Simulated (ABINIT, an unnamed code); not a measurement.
# CsBH4 (F-43m): G0W0 with ABINIT, start to end, part 2 of 3

How does a plane-wave GW calculation on CsBH4 (F-43m) run from the first input to the gap?

ABINIT 10.8.3.22 (patched build); LDA and many-body steps on it, plane waves. Known limits of the many-body steps: not at the basis limit; no spin-orbit coupling; coarse k mesh.

So far. Step 2 (Ground state): The gap is direct, at (0.500, 0.500, 0.000).

### Step 3. Bands along the symmetry lines

Level of this step: DFT, LDA, plane waves, norm-conserving pseudopotentials (ABINIT).

Levels along a band path, at the cheap level, show where the edges lie and whether the meshes to come will hold them.

The input, run.abi:

```
acell 3*1.0 Angstrom
rprim 
  0.000000000000 3.665985860000 3.665985860000
  3.665985860000 0.000000000000 3.665985860000
  3.665985860000 3.665985860000 0.000000000000
ntypat 3
znucl 55 5 1
natom 6
typat 1 2 3 3 3 3
xred 
  0.000000000000 0.000000000000 0.000000000000
  0.500000000000 0.500000000000 0.500000000000
  0.596621622500 0.596621622500 0.596621622500
  0.210135132500 0.596621622500 0.596621622500
  0.596621622500 0.596621622500 0.210135132500
  0.596621622500 0.210135132500 0.596621622500
pp_dirpath "pseudos"
pseudos "Cs.upf, B.upf, H.upf"
ecut 34
iscf -2
irdden 1
kptopt 0
nkpt 50
kpt 
  0.00000000 0.00000000 0.00000000
  -0.06250000 -0.06250000 0.00000000
  -0.12500000 -0.12500000 0.00000000
  -0.18750000 -0.18750000 0.00000000
  -0.25000000 -0.25000000 0.00000000
  -0.31250000 -0.31250000 0.00000000
  -0.37500000 -0.37500000 0.00000000
  -0.43750000 -0.43750000 0.00000000
  -0.50000000 -0.50000000 0.00000000
  -0.48437500 -0.48437500 0.03125000
  -0.46875000 -0.46875000 0.06250000
  -0.45312500 -0.45312500 0.09375000
  -0.43750000 -0.43750000 0.12500000
  -0.42187500 -0.42187500 0.15625000
  -0.40625000 -0.40625000 0.18750000
  -0.39062500 -0.39062500 0.21875000
  -0.37500000 -0.37500000 0.25000000
  -0.37500000 0.00000000 0.37500000
  -0.32812500 0.00000000 0.32812500
  -0.28125000 0.00000000 0.28125000
  -0.23437500 0.00000000 0.23437500
  -0.18750000 0.00000000 0.18750000
  -0.14062500 0.00000000 0.14062500
  -0.09375000 0.00000000 0.09375000
  -0.04687500 0.00000000 0.04687500
  0.00000000 0.00000000 0.00000000
  0.00000000 0.00000000 0.06250000
  0.00000000 0.00000000 0.12500000
  0.00000000 0.00000000 0.18750000
  0.00000000 0.00000000 0.25000000
  0.00000000 0.00000000 0.31250000
  0.00000000 0.00000000 0.37500000
  0.00000000 0.00000000 0.43750000
  -0.00000000 0.00000000 0.50000000
  -0.06250000 -0.03125000 0.46875000
  -0.12500000 -0.06250000 0.43750000
  -0.18750000 -0.09375000 0.40625000
  -0.25000000 -0.12500000 0.37500000
  -0.31250000 -0.15625000 0.34375000
  -0.37500000 -0.18750000 0.31250000
  -0.43750000 -0.21875000 0.28125000
  -0.50000000 -0.25000000 0.25000000
  -0.50000000 -0.28125000 0.21875000
  -0.50000000 -0.31250000 0.18750000
  -0.50000000 -0.34375000 0.15625000
  -0.50000000 -0.37500000 0.12500000
  -0.50000000 -0.40625000 0.09375000
  -0.50000000 -0.43750000 0.06250000
  -0.50000000 -0.46875000 0.03125000
  -0.50000000 -0.50000000 0.00000000
istwfk *1
nband 15
nbdbuf 2
tolwfr 1e-08
nstep 40
prtwf 0
prtvol 0
indata_prefix "in"
outdata_prefix "out"
tmpdata_prefix "tmp"
```

Launch:

```
abinit run.abi > log
```

Numbers of over 12 decimals in the logs are rounded to 6 here.

The program printed:

```text
.Version 10.8.3.22 of ABINIT. v10.8.2 released Aug 2026.

 Symmetries : space group F-4 3 m (#216); Bravais cF (face-center cubic)
[... echo of the input left out ...]
== DATASET  1 ==================================================================
-   mpi_nproc: 1, omp_nthreads: -1 (-1 if OMP is not activated)

--- !DatasetInfo
iteration_state: {dtset: 1, }
dimensions: {natom: 6, nkpt: 50, mband: 15, nsppol: 1, nspinor: 1, nspden: 1, mpw: 6346, }
cutoff_energies: {ecut:  34.0, pawecutdg:  -1.0, }
electrons: {nelect:   1.60000000E+01, charge:   0.00000000E+00, occopt:   1.00000000E+00, tsmear:   1.00000000E-02, }

 Real(R)+Recip(G) space primitive vectors, cartesian coordinates (Bohr,Bohr^-1):
 R(1)=  0.0000000  6.9277093  6.9277093  G(1)= -0.0721739  0.0721739  0.0721739
 R(2)=  6.9277093  0.0000000  6.9277093  G(2)=  0.0721739 -0.0721739  0.0721739
 R(3)=  6.9277093  6.9277093  0.0000000  G(3)=  0.0721739  0.0721739 -0.0721739
 Unit cell volume ucvol=  6.6496526E+02 bohr^3
 Angles (23,13,12)=  6.00000000E+01  6.00000000E+01  6.00000000E+01 degrees

 getcut: wavevector=  0.0000  0.0000  0.0000  ngfft=  54  54  54
         ecut(hartree)=     34.000   => boxcut(ratio)=   2.10055

--- Pseudopotential description ------------------------------------------------
- Cs Generated using ONCVPSP code by D. R. Hamann
- 55.00000   9.00000  201201                  znucl, zion, pspdat
12 -1012 3 -1 2328                            pspcod,pspxc,lmax,lloc,mmax
     nproj     2     2     2     2
  pspatm : epsatm=   21.68725381
         --- l  ekb(1:nproj) -->
             0    6.247599    0.778427
             1    6.343167    0.797067
             2    3.778962    0.917083
[...]
pspatm: atomic psp has been read  and splines computed

- B Generated using ONCVPSP code by D. R. Hamann
-  5.00000   3.00000  180309                  znucl, zion, pspdat
12 -1012 1 -1 1498                            pspcod,pspxc,lmax,lloc,mmax
     nproj     2     2     0     0
  pspatm : epsatm=    3.19369156
         --- l  ekb(1:nproj) -->
[...]
pspatm: atomic psp has been read  and splines computed

- H Generated using ONCVPSP code by D. R. Hamann
-  1.00000   1.00000  180309                  znucl, zion, pspdat
12 -1012 1 -1 1180                            pspcod,pspxc,lmax,lloc,mmax
     nproj     2     1     0     0
  pspatm : epsatm=    0.35439867
         --- l  ekb(1:nproj) -->
[...]
1   -0.275071
 pspatm: atomic psp has been read  and splines computed

--------------------------------------------------------------------------------

================================================================================
 prteigrs : about to open file out_EIG
 Non-SCF case, kpt    1 (  0.00000  0.00000  0.00000), residuals and eigenvalues=
  6.47E-09  8.44E-09  5.39E-09  6.06E-09  7.66E-09  5.56E-09  5.71E-09  9.30E-09
[...]
-7.5466E-01 -2.7975E-01 -2.7154E-01 -2.7154E-01 -2.6178E-01 -8.1128E-02
 -7.0417E-02 -7.0417E-02  1.2425E-01  2.1978E-01  2.5648E-01  2.6028E-01
[...]
--- !ResultsGS
iteration_state: {dtset: 1, }
comment   : Summary of ground state results
lattice_vectors:
- [  0.0000000,   6.9277093,   6.9277093, ]
- [  6.9277093,   0.0000000,   6.9277093, ]
- [  6.9277093,   6.9277093,   0.0000000, ]
lattice_lengths: [   9.79726,    9.79726,    9.79726, ]
lattice_angles: [ 60.000,  60.000,  60.000, ] # degrees, (23, 13, 12)
lattice_volume:   6.6496526E+02
convergence: {deltae:  0.000E+00, res2:  0.000E+00, residm:  9.969E-09, diffor:  0.000E+00, }
etotal    :  -2.87744645E+01
entropy   :   0.00000000E+00
fermie    :  -7.04169207E-02
cartesian_stress_tensor: null
pressure_GPa: null
xred      :
- [  0.0000E+00,   0.0000E+00,   0.0000E+00, Cs]
- [  5.0000E-01,   5.0000E-01,   5.0000E-01,  B]
- [  5.9662E-01,   5.9662E-01,   5.9662E-01,  H]
- [  2.1014E-01,   5.9662E-01,   5.9662E-01,  H]
- [  5.9662E-01,   5.9662E-01,   2.1014E-01,  H]
- [  5.9662E-01,   2.1014E-01,   5.9662E-01,  H]
cartesian_forces: null
force_length_stats: {min: null, max: null, mean: null, }

 Integrated electronic density in atomic spheres:
 ------------------------------------------------
 Atom  Sphere_radius  Integrated_density
[...]
================================================================================

 ----iterations are completed or convergence reached----

 Mean square residual over all n,k,spin=   71.509E-10; max=  99.688E-10
 reduced coordinates (array xred) for    6 atoms
[...]
0.596621622500      0.596621622500      0.210135132500
       0.596621622500      0.210135132500      0.596621622500

 cartesian coordinates (angstrom) at end:
    1      0.000000     0.000000     0.000000
    2      3.665986     3.665986     3.665986
    3      4.374413     4.374413     4.374413
    4      4.374413     2.957559     2.957559
    5      2.957559     2.957559     4.374413
    6      2.957559     4.374413     2.957559
 length scales=  1.889726125908  1.889726125908  1.889726125908 bohr
              =  1.000000000000  1.000000000000  1.000000000000 angstroms
 prteigrs : about to open file out_EIG
 Eigenvalues (hartree) for nkpt=  50  k points:
 kpt#   1, nband= 15, wtk=  1.00000, kpt=  0.0000  0.0000  0.0000 (reduced coord)
[...]
kpt#   2, nband= 15, wtk=  1.00000, kpt= -0.0625 -0.0625  0.0000 (reduced coord)
[...]
kpt#   3, nband= 15, wtk=  1.00000, kpt= -0.1250 -0.1250  0.0000 (reduced coord)
[...]
kpt#  49, nband= 15, wtk=  1.00000, kpt= -0.5000 -0.4687  0.0313 (reduced coord)
  -0.75466   -0.27968   -0.27288   -0.27162   -0.26024   -0.08118   -0.07091   -0.07042
   0.12506    0.22063    0.25317    0.26089    0.28243    0.29464    0.29653
 kpt#  50, nband= 15, wtk=  1.00000, kpt= -0.5000 -0.5000  0.0000 (reduced coord)
  -0.75466   -0.27975   -0.27154   -0.27154   -0.26178   -0.08113   -0.07042   -0.07042
   0.12425    0.21978    0.25648    0.26028    0.28323    0.29450    0.29450

== END DATASET(S) ==============================================================
================================================================================

 -outvars: echo values of variables after computation  --------
            nband          15
             nkpt          50
          spgroup         216
 [... the other variables as echoed above ...]

 Calculation completed.
```

Numbers from this step:

```
gap                        : 5.297 eV
k of the valence top       : -0.5, -0.4375, 0.0625
k of the conduction bottom : -0.5, -0.5, 0
least direct gap           : 5.297 eV
```

The gap is 5.297 eV, as in the run before at this level.

Electronic bands along the path, in eV, zero at the top of the highest filled band; v1 is the highest filled band, c1 the lowest empty one:

```csv
point,v4,v3,v2,v1,c1,c2,c3,c4
Γ,-5.33,-0.03,-0.03,-0.03,5.68,6.69,6.69,6.69
halfway,-4.72,-0.51,-0.03,-0.03,5.72,6.61,8.01,8.01
X,-5.21,-0.29,0.00,0.00,5.30,7.90,8.90,9.00
halfway,-5.00,-0.31,-0.06,-0.04,5.47,8.06,8.43,9.12
U,-4.72,-0.41,-0.13,-0.13,5.96,7.65,8.62,8.95
jump to K,-4.72,-0.41,-0.13,-0.13,5.96,7.65,8.62,8.95
halfway,-4.53,-0.56,-0.24,-0.06,6.37,6.82,7.23,8.11
Γ,-5.33,-0.03,-0.03,-0.03,5.68,6.69,6.69,6.69
halfway,-4.61,-0.44,-0.16,-0.16,6.38,6.71,7.25,7.25
L,-4.24,-0.82,-0.28,-0.28,6.93,7.32,8.57,8.57
halfway,-4.46,-0.62,-0.25,-0.16,6.68,7.02,8.64,8.78
W,-4.67,-0.35,-0.33,0.00,6.43,6.80,8.68,8.87
halfway,-4.88,-0.31,-0.18,0.00,5.64,7.96,8.21,9.25
X,-5.21,-0.29,0.00,0.00,5.30,7.90,8.90,9.00
```

### Step 4. Empty states on the mesh, 2×2×2 mesh, 184 bands

The sums over transitions need many empty states on a uniform mesh; this step solves for them.

The input, run.abi:

```
acell 3*1.0 Angstrom
rprim 
  0.000000000000 3.665985860000 3.665985860000
  3.665985860000 0.000000000000 3.665985860000
  3.665985860000 3.665985860000 0.000000000000
ntypat 3
znucl 55 5 1
natom 6
typat 1 2 3 3 3 3
xred 
  0.000000000000 0.000000000000 0.000000000000
  0.500000000000 0.500000000000 0.500000000000
  0.596621622500 0.596621622500 0.596621622500
  0.210135132500 0.596621622500 0.596621622500
  0.596621622500 0.596621622500 0.210135132500
  0.596621622500 0.210135132500 0.596621622500
pp_dirpath "pseudos"
pseudos "Cs.upf, B.upf, H.upf"
ecut 34
ngkpt 2 2 2
nshiftk 1
shiftk 0 0 0
kptopt 1
chksymbreak 0
iscf -2
irdden 1
istwfk *1
nband 184
nbdbuf 16
tolwfr 1e-09
nstep 60
prtvol 0
indata_prefix "in"
outdata_prefix "out"
tmpdata_prefix "tmp"
```

Launch:

```
abinit run.abi > log
```

The program printed:

```text
.Version 10.8.3.22 of ABINIT. v10.8.2 released Aug 2026.

 Symmetries : space group F-4 3 m (#216); Bravais cF (face-center cubic)
[... echo of the input left out ...]
== DATASET  1 ==================================================================
-   mpi_nproc: 1, omp_nthreads: -1 (-1 if OMP is not activated)

--- !DatasetInfo
iteration_state: {dtset: 1, }
dimensions: {natom: 6, nkpt: 3, mband: 184, nsppol: 1, nspinor: 1, nspden: 1, mpw: 6346, }
cutoff_energies: {ecut:  34.0, pawecutdg:  -1.0, }
electrons: {nelect:   1.60000000E+01, charge:   0.00000000E+00, occopt:   1.00000000E+00, tsmear:   1.00000000E-02, }

 Real(R)+Recip(G) space primitive vectors, cartesian coordinates (Bohr,Bohr^-1):
 R(1)=  0.0000000  6.9277093  6.9277093  G(1)= -0.0721739  0.0721739  0.0721739
 R(2)=  6.9277093  0.0000000  6.9277093  G(2)=  0.0721739 -0.0721739  0.0721739
 R(3)=  6.9277093  6.9277093  0.0000000  G(3)=  0.0721739  0.0721739 -0.0721739
 Unit cell volume ucvol=  6.6496526E+02 bohr^3
 Angles (23,13,12)=  6.00000000E+01  6.00000000E+01  6.00000000E+01 degrees

 getcut: wavevector=  0.0000  0.0000  0.0000  ngfft=  54  54  54
         ecut(hartree)=     34.000   => boxcut(ratio)=   2.10055

--- Pseudopotential description ------------------------------------------------
- Cs Generated using ONCVPSP code by D. R. Hamann
- 55.00000   9.00000  201201                  znucl, zion, pspdat
12 -1012 3 -1 2328                            pspcod,pspxc,lmax,lloc,mmax
     nproj     2     2     2     2
  pspatm : epsatm=   21.68725381
         --- l  ekb(1:nproj) -->
             0    6.247599    0.778427
             1    6.343167    0.797067
             2    3.778962    0.917083
[...]
pspatm: atomic psp has been read  and splines computed

- B Generated using ONCVPSP code by D. R. Hamann
-  5.00000   3.00000  180309                  znucl, zion, pspdat
12 -1012 1 -1 1498                            pspcod,pspxc,lmax,lloc,mmax
     nproj     2     2     0     0
  pspatm : epsatm=    3.19369156
         --- l  ekb(1:nproj) -->
[...]
pspatm: atomic psp has been read  and splines computed

- H Generated using ONCVPSP code by D. R. Hamann
-  1.00000   1.00000  180309                  znucl, zion, pspdat
12 -1012 1 -1 1180                            pspcod,pspxc,lmax,lloc,mmax
     nproj     2     1     0     0
  pspatm : epsatm=    0.35439867
         --- l  ekb(1:nproj) -->
[...]
1   -0.275071
 pspatm: atomic psp has been read  and splines computed

--------------------------------------------------------------------------------

================================================================================
 prteigrs : about to open file out_EIG
 Non-SCF case, kpt    1 (  0.00000  0.00000  0.00000), residuals and eigenvalues=
  4.04E-10  3.17E-10  2.63E-10  4.06E-10  5.59E-10  3.88E-10  6.10E-10  7.99E-10
  4.41E-10  2.93E-10  4.49E-10  8.02E-10  3.85E-10  6.43E-10  3.29E-10  1.88E-10
  6.75E-10  8.98E-10  1.84E-10  2.43E-10  9.66E-10  2.36E-10  2.10E-10  4.11E-10
[...]
-7.5550E-01 -2.6885E-01 -2.6641E-01 -2.6641E-01 -2.6641E-01 -7.1384E-02
 -7.1384E-02 -7.1384E-02  1.3815E-01  1.7559E-01  1.7559E-01  1.7559E-01
  2.2152E-01  2.2152E-01  2.7265E-01  4.3854E-01  4.3854E-01  4.3854E-01
[...]
2.6024E+00  2.6860E+00  2.7075E+00  2.7075E+00  2.7075E+00  2.7083E+00
  2.7083E+00  2.7321E+00  2.9325E+00  2.9325E+00  2.9326E+00  2.9373E+00
  2.9373E+00  3.0030E+00  3.0031E+00  3.0059E+00
 prteigrs : prtvol=0 or 1, do not print more k-points.

--- !ResultsGS
iteration_state: {dtset: 1, }
comment   : Summary of ground state results
lattice_vectors:
- [  0.0000000,   6.9277093,   6.9277093, ]
- [  6.9277093,   0.0000000,   6.9277093, ]
- [  6.9277093,   6.9277093,   0.0000000, ]
lattice_lengths: [   9.79726,    9.79726,    9.79726, ]
lattice_angles: [ 60.000,  60.000,  60.000, ] # degrees, (23, 13, 12)
lattice_volume:   6.6496526E+02
convergence: {deltae:  0.000E+00, res2:  0.000E+00, residm:  9.991E-10, diffor:  0.000E+00, }
etotal    :  -2.87744645E+01
entropy   :   0.00000000E+00
fermie    :  -7.04169207E-02
cartesian_stress_tensor: null
pressure_GPa: null
xred      :
- [  0.0000E+00,   0.0000E+00,   0.0000E+00, Cs]
- [  5.0000E-01,   5.0000E-01,   5.0000E-01,  B]
- [  5.9662E-01,   5.9662E-01,   5.9662E-01,  H]
- [  2.1014E-01,   5.9662E-01,   5.9662E-01,  H]
- [  5.9662E-01,   5.9662E-01,   2.1014E-01,  H]
- [  5.9662E-01,   2.1014E-01,   5.9662E-01,  H]
cartesian_forces: null
force_length_stats: {min: null, max: null, mean: null, }

 Integrated electronic density in atomic spheres:
 ------------------------------------------------
 Atom  Sphere_radius  Integrated_density
[...]
================================================================================

 ----iterations are completed or convergence reached----

 Mean square residual over all n,k,spin=   47.317E-11; max=  99.914E-11
 reduced coordinates (array xred) for    6 atoms
[...]
0.596621622500      0.596621622500      0.210135132500
       0.596621622500      0.210135132500      0.596621622500

 cartesian coordinates (angstrom) at end:
    1      0.000000     0.000000     0.000000
    2      3.665986     3.665986     3.665986
    3      4.374413     4.374413     4.374413
    4      4.374413     2.957559     2.957559
    5      2.957559     2.957559     4.374413
    6      2.957559     4.374413     2.957559
 length scales=  1.889726125908  1.889726125908  1.889726125908 bohr
              =  1.000000000000  1.000000000000  1.000000000000 angstroms
 prteigrs : about to open file out_EIG
 Eigenvalues (hartree) for nkpt=   3  k points:
 kpt#   1, nband=184, wtk=  0.12500, kpt=  0.0000  0.0000  0.0000 (reduced coord)
[...]
2.60238    2.68598    2.70748    2.70748    2.70748    2.70832    2.70832    2.73209
   2.93248    2.93251    2.93261    2.93726    2.93730    3.00299    3.00311    3.00594
 prteigrs : prtvol=0 or 1, do not print more k-points.

== END DATASET(S) ==============================================================
================================================================================

 -outvars: echo values of variables after computation  --------
            nband         184
             nkpt           3
          spgroup         216
 [... the other variables as echoed above ...]

 Calculation completed.
```

Numbers from this step:

```yaml
gap: 5.297 eV
k_of_the_valence_top: 0.5, 0.5, 0
k_of_the_conduction_bottom: 0.5, 0.5, 0
least_direct_gap: 5.297 eV
k_points_computed: 3
lowest_point_of_the_top_converged_band_above_the_valence_top: 72.7306 eV
```

On this mesh the gap is 5.297 eV.

### Step 5. Screening, 2×2×2 mesh, 168 bands, screening to 176.9 eV

The RPA dielectric matrix is built and inverted for each q.

This step: RPA screening on LDA, plane waves, norm-conserving pseudopotentials.

run.abi: that of step 4 with these lines changed.

```diff
@@ -24,10 +24,11 @@
 chksymbreak 0
-iscf -2
-irdden 1
 istwfk *1
-nband 184
-nbdbuf 16
-tolwfr 1e-09
-nstep 60
-prtvol 0
+occopt 1
+irdwfk 1
+optdriver 3
+nband 168
+ecuteps 6.5
+inclvkb 2
+awtr 1
+symchi 1
 indata_prefix "in"
```

Launch:

```
abinit run.abi > log
```

The program printed:

```text
.Version 10.8.3.22 of ABINIT. v10.8.2 released Aug 2026.

 Symmetries : space group F-4 3 m (#216); Bravais cF (face-center cubic)
[... echo of the input left out ...]
== DATASET  1 ==================================================================
-   mpi_nproc: 1, omp_nthreads: -1 (-1 if OMP is not activated)

--- !DatasetInfo
iteration_state: {dtset: 1, }
dimensions: {natom: 6, nkpt: 3, mband: 168, nsppol: 1, nspinor: 1, nspden: 1, mpw: 6346, }
cutoff_energies: {ecut:  34.0, pawecutdg:  -1.0, }
electrons: {nelect:   1.60000000E+01, charge:   0.00000000E+00, occopt:   1.00000000E+00, tsmear:   1.00000000E-02, }

 SCREENING: Calculation of the susceptibility and dielectric matrices

 Based on a program developped by R.W. Godby, V. Olevano, G. Onida, and L. Reining.
 Incorporated in ABINIT by V. Olevano, G.-M. Rignanese, and M. Torrent.
.Using double precision arithmetic ; gwpc =  8

[... cell and pseudopotentials left out ...]
--------------------------------------------------------------------------------

 ==== K-mesh for the wavefunctions ====
 Number of points in the irreducible wedge :     3
[... list of points left out ...]
 Together with 24 symmetry operations and time-reversal symmetry
 yields     8 points in the full Brillouin Zone.

 ==== Q-mesh for the screening function ====
 Number of points in the irreducible wedge :     3
[... list of points left out ...]
 Together with 24 symmetry operations and time-reversal symmetry
 yields     8 points in the full Brillouin Zone.

 setmesh: FFT mesh size selected  =    40x   40x   40
          total number of points  =        64000

 vcoul_init : cutoff-mode = AUXILIARY_FUNCTION
 q-points for optical limit:   1
     1)      0.000010    0.000020    0.000030

- screening: taking advantage of time-reversal symmetry
- Maximum band index for partially occupied states nbvw = 8
- Remaining bands to be divided among processors   nbcw = 160
- Number of bands treated by each node ~160

 Number of electrons calculated from density =   16.0000; Expected =   16.0000
 average of density, n =  0.024061
 r_s =    2.1488
 omega_plasma =   14.9629 [eV]

 calculating chi0 at frequencies [eV] :
  1    0.000000E+00    0.000000E+00
  2    0.000000E+00    1.496291E+01

--------------------------------------------------------------------------------
  q-point number  1        q = ( 0.000000, 0.000000, 0.000000) [r.l.u.]
--------------------------------------------------------------------------------
[... chi0 elements left out ...]
 For q-point:  0.000010 0.000020 0.000030
  dielectric constant =   2.3498
  dielectric constant without local fields =   2.7445

  Average fulfillment of the sum rule on Im[epsilon] for q-point    1 :     90.28  [%]
[... wings left out ...]
  q-point number  2        q = ( 0.500000, 0.000000, 0.000000) [r.l.u.]
--------------------------------------------------------------------------------
[... chi0 elements left out ...]
  Average fulfillment of the sum rule on Im[epsilon] for q-point    2 :     94.95  [%]

 [... 1 further q-points ...]
```

Numbers from this step:

```
ε∞ with local fields, on this mesh, along the program's q direction : 2.350
the same without local fields                                       : 2.744
plasma frequency                                                    : 14.96 eV
plane waves in the screening matrix                                 : 531
```

Local fields lower ε∞ by 14 %. On a Γ-centred mesh this coarse the value itself is usually too large, while a short band sum pulls it down.

(Part 2 of 3 ends here.)

[Paths, hosts, dates, memory and timing lines, banners, echoed tables and standing remarks are left out of the program output.]

[Logs are printed without paths, hosts, clocks, repeated set-up lines and the standing remarks that a program may print on its own settings, such as how far it seeks lower states.]

[Runs of the session that timed out or met a known fault of the program may be left out.]

[Hosts, paths, dates, database ids (printed as entryN), source tags and the programs' standing remarks are cut or masked in the printed files.]

[G0W0 gaps are taken among the corrected bands and points alone; a level outside them can change the order at an edge.]

[Where the unnamed code stands beside ABINIT at settings called matched, ABINIT's density can come from a denser mesh and the files from another edition; pairs whose starting gaps differed by over 0.03 eV were left out, so agreement reads better than it is.]
